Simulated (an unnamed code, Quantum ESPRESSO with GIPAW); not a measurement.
# Shieldings and field gradients in SiO2

The task is to compute the NMR parameters of SiO2 site by site.

Calculated with Quantum ESPRESSO with GIPAW 8.0dev (patched build); DFT, PBEsol, plane-wave PAW (pslibrary 1.0.0 recipes), scalar-relativistic, GIPAW; a patched development version of the program.

## (1) The structure

The structure is cubic, space group Im-3m (No. 229). Conventional cell: a = 8.939 Å, b = 8.939 Å, c = 8.939 Å, α = 90.00°, β = 90.00°, γ = 90.00°. Nearest to Si lie 4 O at 1.61 Å. Nearest to O lie 2 Si at 1.61 Å. Farther neighbours and most contacts between anions are not listed.

The cell is a computed entry of the Materials Project; it need not be the form that is stable at ambient conditions.

This structure had its atoms relaxed beforehand (DFT, PBEsol, plane-wave PAW (pslibrary 1.0.0 recipes), Quantum ESPRESSO with GIPAW), starting from the database entry, since shieldings follow bond lengths closely.

## (2) Ground state

First the ground state. The response equations take the occupied wavefunctions as exact, so conv_thr is set much tighter than for an energy. No empty states are asked for: the response is solved without them. The mesh has a spacing of 0.50 Å⁻¹ at most. The PAW files were made with ld1.x from the pslibrary 1.0.0 recipes, with GIPAW reconstruction switched on.

Contents of scf.in:

```
&control
  calculation = 'scf'
  prefix = 'x'
  outdir = './tmp/'
  pseudo_dir = './'
/
&system
  ibrav = 0
  nat = 18
  ntyp = 2
  ecutwfc = 55
  ecutrho = 330
  nbnd = 48
/
&electrons
  conv_thr = 1.0d-10
  mixing_beta = 0.7
  electron_maxstep = 100
/
ATOMIC_SPECIES
  Si 28.085 Si.pbesol-n-kjpaw_psl.1.0.0-gipaw.UPF
  O 15.999 O.pbesol-n-kjpaw_psl.1.0.0-gipaw.UPF
CELL_PARAMETERS angstrom
  -4.46961934 4.46961934 4.46961934
  4.46961934 -4.46961934 4.46961934
  4.46961934 4.46961934 -4.46961934
ATOMIC_POSITIONS crystal
  Si 0.75000000 0.50000000 0.25000000
  Si 0.25000000 0.50000000 0.75000000
  Si 0.75000000 0.25000000 0.50000000
  Si 0.25000000 0.75000000 0.50000000
  Si 0.50000000 0.75000000 0.25000000
  Si 0.50000000 0.25000000 0.75000000
  O 0.64851264 -0.00000000 0.35148736
  O 0.35148736 0.35148736 0.70297472
  O 0.29702528 0.64851264 0.64851264
  O -0.00000000 0.64851264 0.35148736
  O 0.64851264 0.35148736 0.00000000
  O 0.70297472 0.35148736 0.35148736
  O -0.00000000 0.35148736 0.64851264
  O 0.64851264 0.29702528 0.64851264
  O 0.35148736 0.70297472 0.35148736
  O 0.35148736 0.64851264 -0.00000000
  O 0.64851264 0.64851264 0.29702528
  O 0.35148736 -0.00000000 0.64851264
K_POINTS automatic
  2 2 2 0 0 0
```

Command:

```sh
$ mpirun -np 4 pw.x -nk 2 -in scf.in > scf.out
```

Output:

```text
using ibrav=0 with symmetry is DISCOURAGED, use correct ibrav instead

     bravais-lattice index     =            0
     lattice parameter (alat)  =      14.6295  a.u.
     unit-cell volume          =    2410.2839 (a.u.)^3
     number of atoms/cell      =           18
     number of atomic types    =            2
     number of electrons       =        96.00
     number of Kohn-Sham states=           48
     kinetic-energy cutoff     =      55.0000  Ry
     charge density cutoff     =     330.0000  Ry
     scf convergence threshold =      1.0E-10
     mixing beta               =       0.7000
     number of iterations used =            8  plain     mixing
     Exchange-correlation= SLA-PW-PSX-PSC
                           (   1   4  10   8   0   0   0)
[...]
Si                4.00    28.08500     Si( 1.00)
     O                 6.00    15.99900     O ( 1.00)

     48 Sym. Ops., with inversion, found
[...]
number of k points=     3
[...]
Dense  grid:   243857 G-vectors     FFT dimensions: (  90,  90,  90)

     Smooth grid:   132947 G-vectors     FFT dimensions: (  72,  72,  72)

     Check: negative core charge=   -0.000003

     Initial potential from superposition of free atoms

     starting charge      95.9967, renormalised to      96.0000

     negative rho (up, down):  3.334E-07 0.000E+00
     Starting wfcs are   72 randomized atomic wfcs

     Self-consistent Calculation

     iteration #  1     ecut=    55.00 Ry     beta= 0.70
     Davidson diagonalization with overlap
     ethr =  1.00E-02,  avg # of iterations =  2.0

     negative rho (up, down):  2.571E-06 0.000E+00

     total energy              =    -765.65674980 Ry
     estimated scf accuracy    <       5.72925018 Ry

     iteration #  2     ecut=    55.00 Ry     beta= 0.70
     Davidson diagonalization with overlap
     ethr =  5.97E-03,  avg # of iterations =  7.0

     negative rho (up, down):  3.955E-06 0.000E+00

     total energy              =    -769.27806003 Ry
     estimated scf accuracy    <       2.44726197 Ry

     iteration #  3     ecut=    55.00 Ry     beta= 0.70
     Davidson diagonalization with overlap
     ethr =  2.55E-03,  avg # of iterations =  2.7

[...]
total energy              =    -769.14772107 Ry
     estimated scf accuracy    <       0.65963659 Ry

[...]
c_bands:  3 eigenvalues not converged
     c_bands:  1 eigenvalues not converged
     c_bands: 1 eigenvalues not converged on the other pools
[...]
total energy              =    -769.77536452 Ry
[...]
iteration # 54     ecut=    55.00 Ry     beta= 0.70
     Davidson diagonalization with overlap
     ethr =  4.63E-13,  avg # of iterations =  2.0

     negative rho (up, down):  9.851E-05 0.000E+00

     total energy              =    -769.77536452 Ry
     estimated scf accuracy    <          3.2E-10 Ry

     iteration # 55     ecut=    55.00 Ry     beta= 0.70
     Davidson diagonalization with overlap
     ethr =  3.37E-13,  avg # of iterations =  4.3

     negative rho (up, down):  9.851E-05 0.000E+00

     End of self-consistent calculation
     [one-electron energies left out]

!    total energy              =    -769.77536452 Ry
     total all-electron energy =     -5276.415829 Ry
     estimated scf accuracy    <          8.7E-11 Ry

     The total energy is the sum of the following terms:
     one-electron contribution =    -492.91760854 Ry
     hartree contribution      =     287.63654390 Ry
     xc contribution           =    -127.35075759 Ry
     ewald contribution        =    -119.79685027 Ry
     one-center paw contrib.   =    -317.34669202 Ry

     convergence has been achieved in  55 iterations
[...]
JOB DONE.
```

The job ended after 3.5 min (4 MPI ranks of Arm Neoverse V2, shared host; peak memory 1.3 GiB; 14 min of CPU time).

It converged in 55 cycles to an estimated accuracy of 9e-11 Ry, on 3 irreducible k-points.

## (3) Shieldings

The job finds the current that a weak uniform field induces (applied as a long wave, q_gipaw) and the field that this current makes at each nucleus. On atoms with p or d valence electrons much of the paramagnetic part arises close to the nucleus, where the PAW partial waves rebuild the true states. pawproj makes the reconstruction use the PAW data sets' own projectors.

Contents of nmr.in:

```
&inputgipaw
  job = 'nmr'
  prefix = 'x'
  tmp_dir = './tmp/'
  restart_mode = 'from_scratch'
  verbosity = 'low'
  q_gipaw = 0.01
  spline_ps = .true.
  conv_threshold = 1.0d-11
  use_nmr_macroscopic_shape = .false.
  pawproj(1) = .true.
  pawproj(2) = .true.
/
```

Command:

```sh
$ mpirun -np 4 gipaw.x -in nmr.in > nmr.out
```

Output:

```text
[banner, memory and clock lines left out]
[a note of our patched build left out]

     Parallelizing q-star over 1 images

     IMPORTANT: XC functional enforced from input :
     Exchange-correlation= PBESOL
                           (   1   4  10   8   0   0   0)
     Any further DFT definition will be discarded
     Please, verify this is what you really want

     Check: negative core charge=   -0.000003

     negative rho (up, down):  9.851E-05 0.000E+00
[...]
alpha_pv=     38.8927 eV

     spline_ps is .false., expect some extrapolation errors

     q-space interpolation up to    66.00 Rydberg

     GIPAW job: nmr
     NMR macroscopic correction: no
[...]
Computing the magnetic susceptibility     isolve=0    ethr=  0.1000E-10
     Starting from scratch
     k-point #    1 of     3      pool #  1    cpu time:       1.5
[...]
End of magnetic susceptibility calculation

     f-sum rule (1st term):
           -90.3867         -0.0000         -0.0000
            -0.0000        -90.3867         -0.0000
            -0.0000         -0.0000        -90.3867

     f-sum rule (2nd term):
            -2.0768          0.0000         -0.0000
             0.0000         -2.0768         -0.0000
            -0.0000         -0.0000         -2.0768

     f-sum rule (should be   -92.4383):
           -92.4636         -0.0000         -0.0000
            -0.0000        -92.4636         -0.0000
            -0.0000         -0.0000        -92.4636

[... susceptibilities left out ...]
     Contributions to the NMR chemical shifts: -------------------------------

     Macroscopic shape contribution in ppm:                    0.00
             0.0000          0.0000          0.0000
             0.0000          0.0000          0.0000
             0.0000          0.0000          0.0000

     Core contribution in ppm:

     Atom  1  Si  pos: (  0.000000  0.288675  0.577350)  core sigma:         836.91
     Atom  2  Si  pos: (  0.577350  0.288675  0.000000)  core sigma:         836.91
     Atom  3  Si  pos: (  0.000000  0.577350  0.288675)  core sigma:         836.91
     Atom  4  Si  pos: (  0.577350  0.000000  0.288675)  core sigma:         836.91
     Atom  5  Si  pos: (  0.288675  0.000000  0.577350)  core sigma:         836.91
     Atom  6  Si  pos: (  0.288675  0.577350  0.000000)  core sigma:         836.91
     Atom  7  O   pos: ( -0.171488  0.577350  0.171488)  core sigma:         270.50
     Atom  8  O   pos: (  0.405863  0.405863 -0.000000)  core sigma:         270.50
     Atom  9  O   pos: (  0.577350  0.171488  0.171488)  core sigma:         270.50
     Atom 10  O   pos: (  0.577350 -0.171488  0.171488)  core sigma:         270.50
     Atom 11  O   pos: ( -0.171488  0.171488  0.577350)  core sigma:         270.50
     Atom 12  O   pos: (  0.000000  0.405863  0.405863)  core sigma:         270.50
     Atom 13  O   pos: (  0.577350  0.171488 -0.171488)  core sigma:         270.50
     Atom 14  O   pos: (  0.171488  0.577350  0.171488)  core sigma:         270.50
     Atom 15  O   pos: (  0.405863  0.000000  0.405863)  core sigma:         270.50
     Atom 16  O   pos: (  0.171488 -0.171488  0.577350)  core sigma:         270.50
     Atom 17  O   pos: (  0.171488  0.171488  0.577350)  core sigma:         270.50
     Atom 18  O   pos: (  0.171488  0.577350 -0.171488)  core sigma:         270.50

     Bare contribution in ppm:

     Atom  1  Si  pos: (  0.000000  0.288675  0.577350)  bare sigma:         -23.89
[...]
Atom  2  Si  pos: (  0.577350  0.288675  0.000000)  bare sigma:         -23.89
[...]
Atom  3  Si  pos: (  0.000000  0.577350  0.288675)  bare sigma:         -23.89
[...]
Atom  4  Si  pos: (  0.577350  0.000000  0.288675)  bare sigma:         -23.89
[...]
Atom  5  Si  pos: (  0.288675  0.000000  0.577350)  bare sigma:         -23.89
[...]
Atom  6  Si  pos: (  0.288675  0.577350  0.000000)  bare sigma:         -23.89
[...]
Atom  7  O   pos: ( -0.171488  0.577350  0.171488)  bare sigma:          64.15
[...]
Atom  8  O   pos: (  0.405863  0.405863 -0.000000)  bare sigma:          64.15
[...]
Atom  9  O   pos: (  0.577350  0.171488  0.171488)  bare sigma:          64.15
[...]
Atom 10  O   pos: (  0.577350 -0.171488  0.171488)  bare sigma:          64.15
[...]
Atom 11  O   pos: ( -0.171488  0.171488  0.577350)  bare sigma:          64.15
[...]
Atom 12  O   pos: (  0.000000  0.405863  0.405863)  bare sigma:          64.15
[...]
Atom 13  O   pos: (  0.577350  0.171488 -0.171488)  bare sigma:          64.15
[...]
Atom 14  O   pos: (  0.171488  0.577350  0.171488)  bare sigma:          64.15
[...]
Atom 15  O   pos: (  0.405863  0.000000  0.405863)  bare sigma:          64.15
[...]
Atom 16  O   pos: (  0.171488 -0.171488  0.577350)  bare sigma:          64.15
[...]
Atom 17  O   pos: (  0.171488  0.171488  0.577350)  bare sigma:          64.15
[...]
Atom  3  Si  pos: (  0.000000  0.577350  0.288675)  para_oo sigma:          -3.81
[...]
Atom  4  Si  pos: (  0.577350  0.000000  0.288675)  para_oo sigma:          -3.81
[...]
Atom  5  Si  pos: (  0.288675  0.000000  0.577350)  para_oo sigma:          -3.81
[...]
Atom  6  Si  pos: (  0.288675  0.577350  0.000000)  para_oo sigma:          -3.81
[...]
Atom  7  O   pos: ( -0.171488  0.577350  0.171488)  para_oo sigma:          -2.20
[...]
Atom  8  O   pos: (  0.405863  0.405863 -0.000000)  para_oo sigma:          -2.20
[...]
Atom  9  O   pos: (  0.577350  0.171488  0.171488)  para_oo sigma:          -2.20
[...]
Atom 10  O   pos: (  0.577350 -0.171488  0.171488)  para_oo sigma:          -2.20
[...]
Atom 11  O   pos: ( -0.171488  0.171488  0.577350)  para_oo sigma:          -2.20
[...]
Atom 12  O   pos: (  0.000000  0.405863  0.405863)  para_oo sigma:          -2.20
[...]
Atom 13  O   pos: (  0.577350  0.171488 -0.171488)  para_oo sigma:          -2.20
[...]
Atom 14  O   pos: (  0.171488  0.577350  0.171488)  para_oo sigma:          -2.20
[...]
Atom 15  O   pos: (  0.405863  0.000000  0.405863)  para_oo sigma:          -2.20
[...]
Atom 16  O   pos: (  0.171488 -0.171488  0.577350)  para_oo sigma:          -2.20
[...]
Atom 17  O   pos: (  0.171488  0.171488  0.577350)  para_oo sigma:          -2.20
[...]
Atom 18  O   pos: (  0.171488  0.577350 -0.171488)  para_oo sigma:          -2.20
[...]
Paramagnetic US L_R Q_R contribution in ppm:

     Atom  1  Si  pos: (  0.000000  0.288675  0.577350)  para_lq sigma:           2.66
[...]
Atom  2  Si  pos: (  0.577350  0.288675  0.000000)  para_lq sigma:           2.66
[...]
Atom  3  Si  pos: (  0.000000  0.577350  0.288675)  para_lq sigma:           2.66
[...]
Atom  4  Si  pos: (  0.577350  0.000000  0.288675)  para_lq sigma:           2.66
[...]
Atom  5  Si  pos: (  0.288675  0.000000  0.577350)  para_lq sigma:           2.66
[...]
Atom  6  Si  pos: (  0.288675  0.577350  0.000000)  para_lq sigma:           2.66
[...]
Atom  7  O   pos: ( -0.171488  0.577350  0.171488)  para_lq sigma:        -202.29
[...]
Atom  8  O   pos: (  0.405863  0.405863 -0.000000)  para_lq sigma:        -202.29
[...]
Atom  9  O   pos: (  0.577350  0.171488  0.171488)  para_lq sigma:        -202.29
[...]
Atom 10  O   pos: (  0.577350 -0.171488  0.171488)  para_lq sigma:        -202.29
[...]
Atom 11  O   pos: ( -0.171488  0.171488  0.577350)  para_lq sigma:        -202.29
[...]
Atom 12  O   pos: (  0.000000  0.405863  0.405863)  para_lq sigma:        -202.29
[...]
Atom 13  O   pos: (  0.577350  0.171488 -0.171488)  para_lq sigma:        -202.29
[...]
Atom 14  O   pos: (  0.171488  0.577350  0.171488)  para_lq sigma:        -202.29
[...]
Atom 15  O   pos: (  0.405863  0.000000  0.405863)  para_lq sigma:        -202.29
[...]
Atom 16  O   pos: (  0.171488 -0.171488  0.577350)  para_lq sigma:        -202.29
[...]
Atom 17  O   pos: (  0.171488  0.171488  0.577350)  para_lq sigma:        -202.29
[...]
Atom 18  O   pos: (  0.171488  0.577350 -0.171488)  para_lq sigma:        -202.29
[...]
Total NMR chemical shifts in ppm: ---------------------------------------
     (adopting the Simpson convention for anisotropy and asymmetry)-----------

     Atom  1  Si  pos: (  0.000000  0.288675  0.577350)  Total sigma:         444.59
           445.6467         -0.0000         -0.0000
            -0.0000        442.4900         -0.0000
            -0.0000         -0.0000        445.6467

     Si      1    anisotropy:     -3.16    eta:    0.0000
[...]
Atom  2  Si  pos: (  0.577350  0.288675  0.000000)  Total sigma:         444.59
[... its tensor is left out ...]
     Atom  3  Si  pos: (  0.000000  0.577350  0.288675)  Total sigma:         444.59
[... its tensor is left out ...]
     Atom  4  Si  pos: (  0.577350  0.000000  0.288675)  Total sigma:         444.59
[... its tensor is left out ...]
     Atom  5  Si  pos: (  0.288675  0.000000  0.577350)  Total sigma:         444.59
[... its tensor is left out ...]
     Atom  6  Si  pos: (  0.288675  0.577350  0.000000)  Total sigma:         444.59
[... its tensor is left out ...]
     Atom  7  O   pos: ( -0.171488  0.577350  0.171488)  Total sigma:         217.83
           234.2969          0.0000         44.3696
             0.0000        184.9077          0.0000
            44.3696         -0.0000        234.2969

     O       7    anisotropy:     91.25    eta:    0.0825
[...]
Atom  8  O   pos: (  0.405863  0.405863 -0.000000)  Total sigma:         217.83
[... its tensor is left out ...]
     Atom  9  O   pos: (  0.577350  0.171488  0.171488)  Total sigma:         217.83
[... its tensor is left out ...]
     Atom 10  O   pos: (  0.577350 -0.171488  0.171488)  Total sigma:         217.83
[... its tensor is left out ...]
     Atom 11  O   pos: ( -0.171488  0.171488  0.577350)  Total sigma:         217.83
[... its tensor is left out ...]
     Atom 12  O   pos: (  0.000000  0.405863  0.405863)  Total sigma:         217.83
[... its tensor is left out ...]
     Atom 13  O   pos: (  0.577350  0.171488 -0.171488)  Total sigma:         217.83
[... its tensor is left out ...]
     Atom 14  O   pos: (  0.171488  0.577350  0.171488)  Total sigma:         217.83
[... its tensor is left out ...]
     Atom 15  O   pos: (  0.405863  0.000000  0.405863)  Total sigma:         217.83
[... its tensor is left out ...]
     Atom 16  O   pos: (  0.171488 -0.171488  0.577350)  Total sigma:         217.83
[... its tensor is left out ...]
     Atom 17  O   pos: (  0.171488  0.171488  0.577350)  Total sigma:         217.83
[... its tensor is left out ...]
     Atom 18  O   pos: (  0.171488  0.577350 -0.171488)  Total sigma:         217.83
[... its tensor is left out ...]
```

Run time: 8.2 min. Hardware: 4 MPI ranks; peak memory 1 GiB.

The f-sum rule is met to 0.025 of 92.4 (0.03 %). Converged shieldings require that this miss be small, but a small miss does not prove them.

From the symmetric part of each tensor, with principal values σ11 ≤ σ22 ≤ σ33: σ_iso is their mean, the span is σ33 − σ11 and the skew 3(σ_iso − σ22)/span. (gipaw.x prints an anisotropy in another convention.)

| site | atom no. | atoms in cell | σ_iso (ppm) | span (ppm) | skew |
| --- | --- | --- | --- | --- | --- |
| Si | 1 | 6 | 444.6 | 3.2 | -1.00 |
| O | 7 | 12 | 217.8 | 93.8 | 0.89 |

The macroscopic shape term is switched off. For a spherical sample the valence susceptibility of this run would add about 5 ppm to every site, a rough estimate, since the susceptibility converges slowly and lacks part of the PAW terms. Differences within the crystal don't depend on it, but shieldings of different compounds can't be compared to better than a few ppm without it.

An axis of order three or more runs through Si, so two principal values coincide and the skew is ±1. In this run the largest span is that of O (site symmetry mm2), with principal values 184.9, 189.9 and 278.7 ppm.

How the isotropic values are made up (ppm). The core part is that of the free atom's core; bare is the current of the smooth valence states; the last two are what the PAW spheres add to the diamagnetic and the paramagnetic current:

| site | core | bare | reconstruction, dia | reconstruction, para |
| --- | --- | --- | --- | --- |
| Si | 836.9 | -23.9 | 1.9 | -370.3 |
| O | 270.5 | 64.1 | 18.7 | -135.5 |

(Continued in part 2 of 2.)

[Banner, clock, file and message-heading lines were taken out of the pw.x and gipaw.x logs.]

[Logs are printed without paths, hosts, clocks, repeated set-up lines and the standing remarks that a program may print on its own settings, such as how far it seeks lower states.]

[Hosts, paths, dates, database ids (printed as entryN), source tags and the programs' standing remarks are cut or masked in the printed files.]

[Where no reference line passes its bar on scatter, no shift is given, so a measured shift of this compound may stand uncompared.]
